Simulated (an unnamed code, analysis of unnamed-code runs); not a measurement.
# monolayer As2Se3 with As_Se (site 1), part 3 of 3

Question: what does As_Se (site 1) cost in monolayer As2Se3, which spin state does it take, and where do its states lie against the vacuum level? Model: a cell of 30 host atoms with 1 Se taken out and 1 As put in, with vacuum above and below.

unnamed code; plane-wave PAW DFT, PBE; supercells relaxed in a periodic cell with vacuum, the primitive cell and the final single points with the Coulomb interaction cut along the normal.

So far. Step 4 (Band edges against the vacuum level): The band edges were searched for over the zone, on the density of this mesh. The valence top lies 5.50 eV and the conduction bottom 3.71 eV below the vacuum level: a gap of 1.79 eV. Step 5 (Relaxing the neutral defect): With the common shift of the atoms taken out, the largest displacement is 0.18 Å, and the sheet with its defect is 0.05 Å thicker than the perfect one.

## Step 6: Energies and states on the vacuum scale

Level of this step: plane-wave PAW DFT, PBE, Coulomb cut-off along the normal; single point of a defect in a monolayer on the structure relaxed with PBE (unnamed code).

Single points with the cut-off give energies without the images along the normal, and levels against the vacuum; the images in the plane remain.

The cell differs from the one that the last finished run ended in (c 17.000 → 33.000 Å).

The input, q0_M1.point.pbe/input.yaml:

```yaml
crystal:
  lattice:
    - [13.64701496, 0.05641814, 0.0]
    - [-0.04823144, 12.05862806, 0.0]
    - [0.0, 0.0, 33.0]
  atoms:
    - { symbol: As, position: [0.00343114, -0.00010304, 0.47800251] }
    - { symbol: As, position: [0.16990278, 0.49846588, 0.52136128] }
[... 7 atom lines left out ...]
    - { symbol: Se, position: [0.27231314, 0.6392867, 0.48840712] }
[... 1 atom line left out ...]
    - { symbol: As, position: [0.50437922, 0.50084361, 0.52230313] }
[... 1 atom line left out ...]
    - { symbol: As, position: [0.33962523, 0.28123324, 0.47878469] }
[... 3 atom lines left out ...]
    - { symbol: As, position: [0.46428678, 0.41947086, 0.45650886] }
[... 1 atom line left out ...]
    - { symbol: Se, position: [0.60618168, 0.64278576, 0.48931213] }
[... 3 atom lines left out ...]
    - { symbol: As, position: [0.66647125, 0.28517992, 0.47990002] }
[... 5 atom lines left out ...]
    - { symbol: Se, position: [0.93689546, 0.64164158, 0.48739294] }
  periodic: [true, true, false]
basis:
  ecutwfc: 420
  xc_grid: 2
hamiltonian:
  xc: pbe
kpoints:
  mp_grid: { grid: [1, 1, 1] }
magnetization:
  spin_polarized: true
  initial_magnetization: 1
  spin_locking: { lock_magnetization: hard }
scf:
  occupations: { method: fixed }
  max_iter: 60
output:
  forces: true
  eigenvalues: true
  eigenstates: { localisation: true }
  populations: true
  band_densities: [{ bands: [v1, v1] }, { bands: [c1, c1] }]
  dos: { e_range: [-4, 4], de: 0.05, method: smearing }
  write_density: true
  write_potential: true
  volumetric_format: npy
checkpoint:
  write: "../q0_M1.point.pbe.run"
  compress: false
  write_wavefunctions: false
  write_every: 100000
```

Launch:

```sh
> dft run input.yaml --threads 4 --pin off --max-ram 15073MiB --backend cpu --events-out ev --progress --plain --runs-dir out
```

Numbers of over 12 decimals in the logs are rounded to 6 here.

The log of the run:

```text
[...]
Crystal: 30 atoms, lattice volume = 5430.711 Å³
Basis set: ecut = 420 eV, 106127 PW (Γ), exchange–correlation on 192×162×450 points (8 copies of the dense FFT grid, shifted against one another)
Bands: 281, of which v1, the nominal top of the filled ones, is band 234 counted from 1 (233 counted from 0)
Symmetry: 1 space group operations
[...]
k-points: 1
[...]
Starting moments: Σ|m| = 1 μB on 30 of 30 sites
[...]
SCF iter  17: F=-156106.326950 eV  HF=-156106.326950 eV  |F-HF|=3.78e-9  |Δ(HF+E_count)|=   2.15e-9  Δρ=7.86e-8 (↑7.21e-8 ↓7.86e-8)  dr2=5.14e-10  dr2_m=1.73e-10  M=1.000 μB ∫|m|=1.167 μB  ethr=1.36e-12  ⟨swp⟩=9.0  Hψ=2954  notcnv=0
SCF 1 converged in 17 iterations: F = -156106.326950 eV  dr2 = 5.14e-10
[...]
SCF converged after 17 iterations
[...]
Magnetization: 1.0000 μB (234.0000 up, 233.0000 down)
Absolute magnetization: 1.1574 μB (∫|ρ↑−ρ↓|, with the PAW one-centre terms)
[...]
Per-site moments (μB) at R_I (Å): [(0.000376763, 0.992767), (-0.000801557, 0.994654), (0.00932537, 0.994090), [... 27 left out ...]
Free energy (F): -156106.326950 eV
[...]
Internal energy: -156106.326950 eV  (E = F + TS)
E sigma→0 (E₀):  -156106.326950 eV
Fermi energy:    -5.451747 (↑ -5.451747, ↓ -5.487115) eV
[...]
--- Forces (eV/Å), atoms counted from 1 ---
  atom   1  As     0.00329741     0.00397805    -0.00542880
  atom   2  As    -0.00688304    -0.00398542     0.00383746
  [... 3 atoms left out ...]
  atom   6  Se     0.00644343    -0.00988800    -0.00625875
  [... 3 atoms left out ...]
  atom  10  Se     0.00707270     0.00577009    -0.00619699
  [... 1 atom left out ...]
  atom  12  As     0.00636644    -0.01217751    -0.01003421
  [... 1 atom left out ...]
  atom  14  As     0.00003850     0.00324888    -0.00544033
  [... 1 atom left out ...]
  atom  16  Se     0.00204719     0.00425278    -0.00111663
  [... 1 atom left out ...]
  atom  18  As    -0.00752787     0.00517722     0.01605184
  atom  19  Se    -0.00104409    -0.00619190    -0.00082869
  atom  20  Se     0.00622628     0.00479575     0.00440417
  [... 3 atoms left out ...]
  atom  24  As    -0.00962749     0.00263033    -0.00003635
  [... 3 atoms left out ...]
  atom  28  Se     0.00134435     0.00574774     0.00673985
  [... 2 atoms left out ...]
  max |Σ_I F_I| component: 1.46e-6 eV/Å
--- Band table (eV) ---
[...]
° read free of the cell's end (the report's vacuum.weakly_bound_levels)
--- Löwdin populations: 30 sites ---
  site symbol       q [e]    m [muB]
     0     As     14.6869     0.0006
     1     As     14.6877    -0.0014
  [... 3 atoms left out ...]
     5     Se     16.1294     0.0106
  [... 3 atoms left out ...]
     9     Se     16.1406     0.0010
  [... 1 atom left out ...]
    11     As     14.7636    -0.0198
  [... 1 atom left out ...]
    13     As     14.7765    -0.0249
  [... 1 atom left out ...]
    15     Se     16.1052     0.0704
  [... 1 atom left out ...]
    17     As     14.9777     0.7618
    18     Se     16.1087     0.0577
    19     Se     16.1231     0.0133
  [... 3 atoms left out ...]
    23     As     14.7029     0.0136
  [... 3 atoms left out ...]
    27     Se     16.1237     0.0077
  [... 2 atoms left out ...]
  spilling = 0.003251 (of n_electrons = 467.000000)
--- Band densities, each state counted as filled ---
  window                                       electrons  max residual (eV)  cut levels
  bands: [v1, v1]                    1.000000 + 1.000000             2.5e-4           0
  bands: [c1, c1]                    1.000000 + 1.000000             5.8e-5           0
```

It took 2.6 min on 4 threads of Arm Neoverse V2, shared host; peak memory 7.8 GiB.

With the cut-off the largest force on the relaxed structure is 0.018 eV/Å, so the structure stays at rest.

From eigenstates.tsv, first k-point; energies on the run's zero. The participation number counts the atoms that a state is spread over, of 30; bands count from 0.

| spin | band | energy (eV) | occupation | participation | largest share on | share |
| --- | --- | --- | --- | --- | --- | --- |
| down | 227 | -5.806 | 1.00 | 14.6 | Se26 | 0.11 |
| down | 228 | -5.775 | 1.00 | 13.0 | Se8 | 0.16 |
| down | 229 | -5.715 | 1.00 | 20.0 | Se20 | 0.11 |
| down | 230 | -5.663 | 1.00 | 16.2 | Se28 | 0.10 |
| down | 231 | -5.603 | 1.00 | 20.0 | Se30 | 0.09 |
| down | 232 | -5.487 | 1.00 | 13.4 | Se6 | 0.16 |
| down | 233 | -4.737 | 0.00 | 3.1 | As18 | 0.55 |
| down | 234 | -3.624 | 0.00 | 25.7 | As1 | 0.05 |
| down | 235 | -3.319 | 0.00 | 22.5 | As1 | 0.08 |
| down | 236 | -3.279 | 0.00 | 20.9 | As22 | 0.08 |
| down | 237 | -3.250 | 0.00 | 23.2 | As21 | 0.08 |
| up | 228 | -5.790 | 1.00 | 12.9 | Se7 | 0.16 |
| up | 229 | -5.754 | 1.00 | 19.7 | Se10 | 0.11 |
| up | 230 | -5.683 | 1.00 | 17.4 | Se27 | 0.10 |
| up | 231 | -5.624 | 1.00 | 18.5 | Se20 | 0.11 |
| up | 232 | -5.551 | 1.00 | 13.5 | As18 | 0.15 |
| up | 233 | -5.452 | 1.00 | 7.3 | As18 | 0.33 |
| up | 234 | -3.634 | 0.00 | 26.1 | As1 | 0.05 |
| up | 235 | -3.329 | 0.00 | 22.5 | As1 | 0.08 |
| up | 236 | -3.286 | 0.00 | 20.7 | As22 | 0.08 |
| up | 237 | -3.272 | 0.00 | 22.0 | As24 | 0.09 |
| up | 238 | -3.214 | 0.00 | 21.3 | As13 | 0.10 |

Under PBE at the zone centre alone, the highest filled state is spin up, spread over 7 of 30 atoms, and the lowest empty one, 0.71 eV above it, is spin down, spread over 3 of 30 atoms.

Löwdin populations of the atoms near the centre, and their excess over far atoms of the same element, which can also hold differences between inequivalent host sites (the log counts sites from 0):

| atom | distance from the centre (Å) | electrons | excess |
| --- | --- | --- | --- |
| As18 | 0.19 | 14.978 | 0.292 |
| As14 | 2.39 | 14.777 | 0.090 |
| As12 | 2.49 | 14.764 | 0.077 |
| As24 | 3.47 | 14.703 | 0.017 |
| Se20 | 3.57 | 16.123 | 0.001 |
| Se10 | 3.73 | 16.141 | 0.019 |
| Se6 | 3.74 | 16.129 | 0.007 |
| Se16 | 3.80 | 16.105 | -0.017 |

The largest moments in the atoms' spheres: As18 0.31, Se16 0.04, Se19 0.03, Se29 0.03, As24 0.01, As14 -0.01 μB.

Spin density in the ca plane at fractional y = 0.422, through the centre, with atoms of Se and As within 0.45 Å of it.

Ten even steps from '0' (-0.02 e/Å³) to '9' (0.10 e/Å³), each cell a mean:
```
11111111111111111111111111111111111111111111
11111111111111111111111111111111111111111111
11111111111111111111111111111111111111111111
11111111111111111111111111111111111111111111
11111111111111111111111111111111111111111111
11111111111111111111111111111111111111111111
11111111111111111111111111111111111111111111
11111111111111111111111111111111111111111111
11111111111111111111111111112221111111111111
11111111111111111112222221112332111111111111
11111111111111111122356532111222111111111111
11111111111111111112467753111111111111111111
11111111111111111111220222111111111111111111
11111111111111111112466642111111111111111111
11111111111111111123589853211111111111111111
11111111111111111122234332111111111111111111
11111111111111111111222221111111111111111111
11111111111111111111111111111111111111111111
11111111111111111111111111111111111111111111
11111111111111111111111111111111111111111111
11111111111111111111111111111111111111111111
11111111111111111111111111111111111111111111
11111111111111111111111111111111111111111111
11111111111111111111111111111111111111111111
```
Columns run along c (16.0 Å, from fractional 0.21 to 0.70 of the cell), rows up along a (13.6 Å). Atoms in or near the plane, at fractional coordinates: Se at (0.46, 0.12), As at (0.46, 0.46), Se at (0.46, 0.78).

Valence density in the ca plane at fractional y = 0.422, through the centre, with atoms of Se and As within 0.45 Å of it. It is the smooth field of the valence electrons, not physical close to the nuclei.

Ten steps, logarithmic in the rise over the least value, from '0' (0 e/Å³) to '9' (23 e/Å³), each cell a mean:
```
00000000000000000000000000012332100000000000
00000000000000000000000000012332100000000000
00000000000000000000000000112221000000000000
00000000000000000001123221122211000000000000
00000000000000000001379732111110000000000000
00000000000000000002489742111000000000000000
00000000000000000001234321000000000000000000
00000000000000000000011110001121100000000000
00000000000000000000000000012333210000000000
00000000000000000000000000012332100000000000
00000000000000000000011111112221100000000000
00000000000000000001245422122211000000000000
00000000000000000002489842111110000000000000
00000000000000000001368631110000000000000000
00000000000000000000122211000000000000000000
00000000000000000000000000001111100000000000
00000000000000000000000000012332100000000000
00000000000000000000000000012332100000000000
00000000000000000000001100112221100000000000
00000000000000000001233321122211000000000000
00000000000000000002479742112110000000000000
00000000000000000001479742111000000000000000
00000000000000000001234321000000000000000000
00000000000000000000011110001111000000000000
```
Columns run along c (16.0 Å, from fractional 0.21 to 0.70 of the cell), rows up along a (13.6 Å). Atoms in or near the plane, at fractional coordinates: Se at (0.46, 0.12), As at (0.46, 0.46), Se at (0.46, 0.78).

Electrostatic potential energy in the ca plane at fractional y = 0.422, through the centre, with atoms of Se and As within 0.45 Å of it. With pseudopotentials it is smooth inside the atoms' cores, unlike the true potential.

Values in eV, 13 rows by 16 columns, each cell a mean:
```
  0   0   0   0   0   0   0   0  -1  -2 -13 -13  -1   0   0   0
  0   0   0   0   0   0   0  -3  -5  -5 -12  -6  -1   0   0   0
  0   0   0   0   0   0  -1 -15 -17  -9 -10  -2   0   0   0   0
  0   0   0   0   0   0  -1 -11 -14  -4  -2  -1   0   0   0   0
  0   0   0   0   0   0   0  -1  -2  -2 -10 -12  -1   0   0   0
  0   0   0   0   0   0   0  -3  -4  -4 -11 -10  -2   0   0   0
  0   0   0   0   0   0  -1 -12 -11  -9 -13  -3   0   0   0   0
  0   0   0   0   0   0  -1 -11 -12  -5  -3  -1   0   0   0   0
  0   0   0   0   0   0   0  -1  -3  -2  -6  -6   0   0   0   0
  0   0   0   0   0   0   0   0  -1  -3 -13 -13  -1   0   0   0
  0   0   0   0   0   0   0  -8 -12  -8 -14  -4  -1   0   0   0
  0   0   0   0   0   0  -1 -16 -17  -8  -6  -1   0   0   0   0
  0   0   0   0   0   0  -1  -5  -8  -2  -3  -2   0   0   0   0
```
Columns run along c (16.0 Å, from fractional 0.21 to 0.70 of the cell; values clipped at the 3rd and 97th percentile), rows up along a (13.6 Å). Atoms in or near the plane, at fractional coordinates: Se at (0.46, 0.12), As at (0.46, 0.46), Se at (0.46, 0.78).

Formation energy from total energies, with Se (trigonal (grey) selenium) and As (grey arsenic (A7)) as references:

| total moment (μB) | formation energy (eV) |
| --- | --- |
| 1 | 1.21 |

At the limits that the elements set: 1.02 eV (As-rich) and 1.49 eV (Se-rich); other compounds of these elements are not counted.

Levels in the gap that spread over about a quarter of the atoms at most (wider ones, and those within about 0.1 eV of an edge, are left out):

| spin | occupation | above the perfect sheet's valence top (eV) | atoms it spreads over |
| --- | --- | --- | --- |
| down | 0.00 | 0.76 | 3.1 |

## Step 7: Summary of results

```
valence top of the perfect sheet below vacuum                               : 5.50 eV
gap of the perfect sheet (PBE)                                              : 1.79 eV
largest displacement, common shift taken out                                : 0.18 Å
atoms nearest to the centre                                                 : As 0.19, As 2.39, As 2.49, As 3.47, Se 3.57, Se 3.73, Se 3.74 Å
formation energy, elements as references (PBE)                              : 1.21 eV
moment of the lowest state among those obtained                             : 1 μB
levels over 0.1 eV inside the gap, on about a quarter of the atoms or fewer : 1
```

Under PBE the neutral defect costs 1.21 eV against the perfect sheet and the elements' reference phases, with the moment held at 1 μB, the only one obtained. 1 localised Kohn–Sham level lies inside the gap, counting those on about a quarter of the atoms or fewer and clear of the band edges; the lowest empty one is 1.03 eV below the conduction bottom. Keep in mind: the images lie 12.1 Å apart in the plane; semilocal functionals make the gap too small and spread bound carriers; Kohn–Sham levels are not transition levels, and excitons, strong in sheets, are left out; a free-standing sheet, no substrate.

[Logs are printed without paths, hosts, clocks, repeated set-up lines and the standing remarks that a program may print on its own settings, such as how far it seeks lower states.]

[Hosts, paths, dates, database ids (printed as entryN), source tags and the programs' standing remarks are cut or masked in the printed files.]

[Maps of the electrostatic potential energy from the unnamed code leave out the sawtooth potential of an applied field or a dipole correction, so their vacuum need not be flat.]
